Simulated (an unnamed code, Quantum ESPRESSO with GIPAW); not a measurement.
# From a shielding tensor to span, skew and asymmetry: 17O in SiO2

A GIPAW calculation (PBEsol, plane-wave PAW, Quantum ESPRESSO with GIPAW in a patched development version; no macroscopic shape term) gives this shielding tensor, in ppm and Cartesian axes, for one O site of SiO2 (atom 7; bridging Si-O-Si, 159°; site symmetry mm2):

```
    234.30        0.00       44.37
      0.00      184.91        0.00
     44.37        0.00      234.30
```

The cell is the Im-3m form of a database entry, atoms relaxed, static and at 0 K.

**Task.** Find the isotropic shielding, the principal values, span and skew, and the reduced anisotropy and asymmetry.

1. The isotropic value is a third of the trace: (234.30 + 184.91 + 234.30) / 3 = 217.8 ppm.

2. Line positions depend to first order on the symmetric part alone, (σ + σᵀ)/2, which here differs from the tensor by rounding at most. Less the isotropic value it is

```
     16.46        0.00       44.37
      0.00      -32.93        0.00
     44.37        0.00       16.46
```

3. For this traceless matrix D, let p = tr(D²)/6 = 927.3 and q = det(D)/2 = 27949. With φ = arccos(q / p^(3/2)) / 3 = 2.73°, the eigenvalues are 2√p cos(φ + 120°·m): 60.8, -27.9 and -32.9. So σ11 = 184.9, σ22 = 189.9 and σ33 = 278.7 ppm.

4. Span Ω = σ33 − σ11 = 93.8 ppm. Skew κ = 3(σ_iso − σ22)/Ω = 0.89.

5. In the Haeberlen order, zz is the value farthest from σ_iso (278.7), yy the nearest (189.9). The reduced anisotropy is σ_zz − σ_iso = 60.8 ppm and η = (σ_yy − σ_xx)/(σ_zz − σ_iso) = 0.08.

6. From the shielding alone, a static powder pattern of a rigid site is 93.8 ppm wide, with its peak 88.7 ppm from the most shielded edge; the quadrupolar coupling of this nucleus reshapes it and can swamp it.

Wall times in the study that this comes from, which may hold more runs than are used here (PBEsol, SiO2, 18 atoms, k-mesh 2×2×2, cutoff 55 Ry), all on 4 MPI ranks of Arm Neoverse V2, shared host:

| program | run | wall time |
| --- | --- | --- |
| Quantum ESPRESSO's pw.x | SCF | 3.5 min |
| Quantum ESPRESSO's gipaw.x | NMR shieldings | 8.2 min |

Each time is that of one step. Some steps read the files of earlier runs, which need not all be listed here.

[Banner, clock, file and message-heading lines were taken out of the pw.x and gipaw.x logs.]

[Logs are printed without paths, hosts, clocks, repeated set-up lines and the standing remarks that a program may print on its own settings, such as how far it seeks lower states.]

[Hosts, paths, dates, database ids (printed as entryN), source tags and the programs' standing remarks are cut or masked in the printed files.]

[This study's Quantum ESPRESSO runs used a patched development version (8.0dev).]
